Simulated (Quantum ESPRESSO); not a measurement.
# E(q) of MnRh from supercells, part 2 of 2

Wanted: E(q) of MnRh at simple fractions of a reciprocal vector.

Quantum ESPRESSO 7.5; LDA; plane waves with GBRV 1.5 LDA potentials, no spin-orbit coupling, flat spiral in a supercell.

So far: The starting structure; Parallel moments, one cell; One turn in 2 cells along the input cell's b; One turn in 3 cells along the input cell's b.

## 5. One turn in 4 cells along the input cell's b

Neighbouring cells are turned by 90° in the xy plane; the cell holds 8 atoms.

Contents of pw.in:

```
&CONTROL
  calculation = 'scf'
  prefix = 'pwscf'
  outdir = './tmp'
  pseudo_dir = './pseudo'
  disk_io = 'nowf'
/
&SYSTEM
  ibrav = 0
  nat = 8
  ntyp = 8
  ecutwfc = 34
  ecutrho = 238
  nbnd = 180
  occupations = 'smearing'
  smearing = 'fd'
  degauss = 0.00999582
  noncolin = .true.
  starting_magnetization(1) = 0.2333
  angle1(1) = 90
  angle2(1) = 0
  starting_magnetization(2) = 0.2333
  angle1(2) = 90
  angle2(2) = 90
  starting_magnetization(3) = 0.2333
  angle1(3) = 90
  angle2(3) = 180
  starting_magnetization(4) = 0.2333
  angle1(4) = 90
  angle2(4) = -90
  starting_magnetization(5) = 0
  starting_magnetization(6) = 0
  starting_magnetization(7) = 0
  starting_magnetization(8) = 0
/
&ELECTRONS
  conv_thr = 8d-08
  electron_maxstep = 150
  mixing_beta = 0.3
/
ATOMIC_SPECIES
Mn1    54.9380 mn_lda_v1.5.uspp.F.UPF
Mn2    54.9380 mn_lda_v1.5.uspp.F.UPF
Mn3    54.9380 mn_lda_v1.5.uspp.F.UPF
Mn4    54.9380 mn_lda_v1.5.uspp.F.UPF
Rh1   102.9055 rh_lda_v1.4.uspp.F.UPF
Rh2   102.9055 rh_lda_v1.4.uspp.F.UPF
Rh3   102.9055 rh_lda_v1.4.uspp.F.UPF
Rh4   102.9055 rh_lda_v1.4.uspp.F.UPF
CELL_PARAMETERS bohr
   5.2514159583    0.0000000000    0.0000000000
   0.0000000000   21.0056638332    0.0000000000
   0.0000000000    0.0000000000    6.7274250037
ATOMIC_POSITIONS crystal
Mn1     0.0000000000    0.0000000000    0.0000000000
Mn2     0.0000000000    0.2500000000    0.0000000000
Mn3     0.0000000000    0.5000000000    0.0000000000
Mn4     0.0000000000    0.7500000000    0.0000000000
Rh1     0.5000000000    0.1250000000    0.5000000000
Rh2     0.5000000000    0.3750000000    0.5000000000
Rh3     0.5000000000    0.6250000000    0.5000000000
Rh4     0.5000000000    0.8750000000    0.5000000000
K_POINTS automatic
6 3 6 0 0 0
```

On the command line:

```
OMP_NUM_THREADS=1 mpirun -n 4 pw.x -nk 4 -in pw.in > pw.out
```

What it wrote:

```text
     [... lines left out ...]
Program PWSCF v.7.5 starts
     [... lines left out ...]
     number of atoms/cell      =            8
     [... lines left out ...]
     number of electrons       =       120.00
     number of Kohn-Sham states=          180
     kinetic-energy cutoff     =      34.0000  Ry
     charge density cutoff     =     238.0000  Ry
     scf convergence threshold =      8.0E-08
     [... lines left out ...]
     Noncollinear calculation without spin-orbit
     [... lines left out ...]
      2 Sym. Ops. (no inversion) found
     [... lines left out ...]
     number of k points=    60  Fermi-Dirac smearing, width (Ry)=  0.0100
     [... lines left out ...]
     iteration # 24     ecut=    34.00 Ry     beta= 0.30
     [... lines left out ...]
     atom number    1 relative position :    0.0000   0.0000   0.0000
     [... lines left out ...]
     magnetization :          3.019193    0.000381    0.000000
     [... lines left out ...]
     atom number    2 relative position :    0.0000   1.0000   0.0000
[...]
magnetization :          0.000357    3.019140   -0.000000
[...]
atom number    3 relative position :    0.0000   2.0000   0.0000
[...]
magnetization :         -3.019260   -0.000398    0.000000
[...]
atom number    4 relative position :    0.0000   3.0000   0.0000
[...]
magnetization :         -0.000434   -3.019317   -0.000000
     [... lines left out ...]
     atom number    5 relative position :    0.5000   0.5000   0.6405
     [... lines left out ...]
     magnetization :          0.067205    0.067209    0.000000
     [... lines left out ...]
     atom number    6 relative position :    0.5000   1.5000   0.6405
     [... lines left out ...]
     magnetization :         -0.067176    0.067176    0.000000
     [... lines left out ...]
     atom number    7 relative position :    0.5000   2.5000   0.6405
     [... lines left out ...]
     magnetization :         -0.067206   -0.067209   -0.000000
     [... lines left out ...]
     atom number    8 relative position :    0.5000   3.5000   0.6405
     [... lines left out ...]
     magnetization :          0.067179   -0.067186   -0.000000
     [... lines left out ...]
     the Fermi energy is    17.9793 ev
!    total energy              =   -1530.05347963 Ry
     estimated scf accuracy    <       0.00000004 Ry
     smearing contrib. (-TS)   =      -0.04261462 Ry
     [... lines left out ...]
     total magnetization       =    -0.00    -0.00     0.00 Bohr mag/cell
     absolute magnetization    =    13.32 Bohr mag/cell
     convergence has been achieved in  24 iterations
```

Elapsed: 11 min, on 4 MPI ranks of Arm Neoverse V2, shared host; peak memory 1.7 GiB; 43 min of CPU time.

This step gave:

```
smearing term TS       : 0.5798 eV
magnetization          : 0, 0, 0 μB
absolute magnetization : 13.32 μB
final state            : non-collinear
largest moment         : 3.019 μB
```

## 6. E(q)

Spirals:

```
q along the reciprocal vector  energy less that at q = 0 (meV a seeded atom)  largest site moment (μB)  typed angles kept  CPU time (s)
                            0                                              0                     2.933                yes         249.5
                         0.25                                         -98.06                     3.019                yes          2584
                       0.3333                                         -122.6                      3.01                yes          1647
                          0.5                                         -134.6                     2.967                yes         577.5
```

Energy less that at q = 0, self-consistent against path:

```
path (Å⁻¹)  energy less that at q = 0, self-consistent (meV a seeded atom)
     0.000                                                               0
     0.565                                                           -98.1
     0.754                                                            -123
     1.131                                                            -135
```

## 7. Outcome

```yaml
lowest_point: q = 0.5 along b*, -135 meV a seeded atom
highest_point: q = 0, 0 meV a seeded atom
```

What this shows: The state at q = 0.5 lies 135 meV a seeded atom under the parallel one, with neighbouring cells opposed. The moment changes by 2.9 % between the spirals. The cell of 4 repeats took 10 times the CPU time of the single cell, though its mesh is shorter in proportion. Here b and b* are vectors of the cell in the input, which need not be the conventional cell, and only this direction was probed. The mesh is coarse, so differences of some ten meV can be noise in a metal. Energies are free energies at an electronic temperature of 1580 K, which lowers moments and differences where the moments are itinerant. The cutoff lies under the 40 Ry that these files are usually run at.

[Logs and program files are shortened in this print: banners, set-up blocks, solver, clock and traceback lines can be left out without a mark of their own.]

[Logs are printed without paths, hosts, clocks, repeated set-up lines and the standing remarks that a program may print on its own settings, such as how far it seeks lower states.]

[Hosts, paths, dates, database ids (printed as entryN), source tags and the programs' standing remarks are cut or masked in the printed files.]

[Where a cell is said to come from a database of computed structures, the database is the Materials Project.]
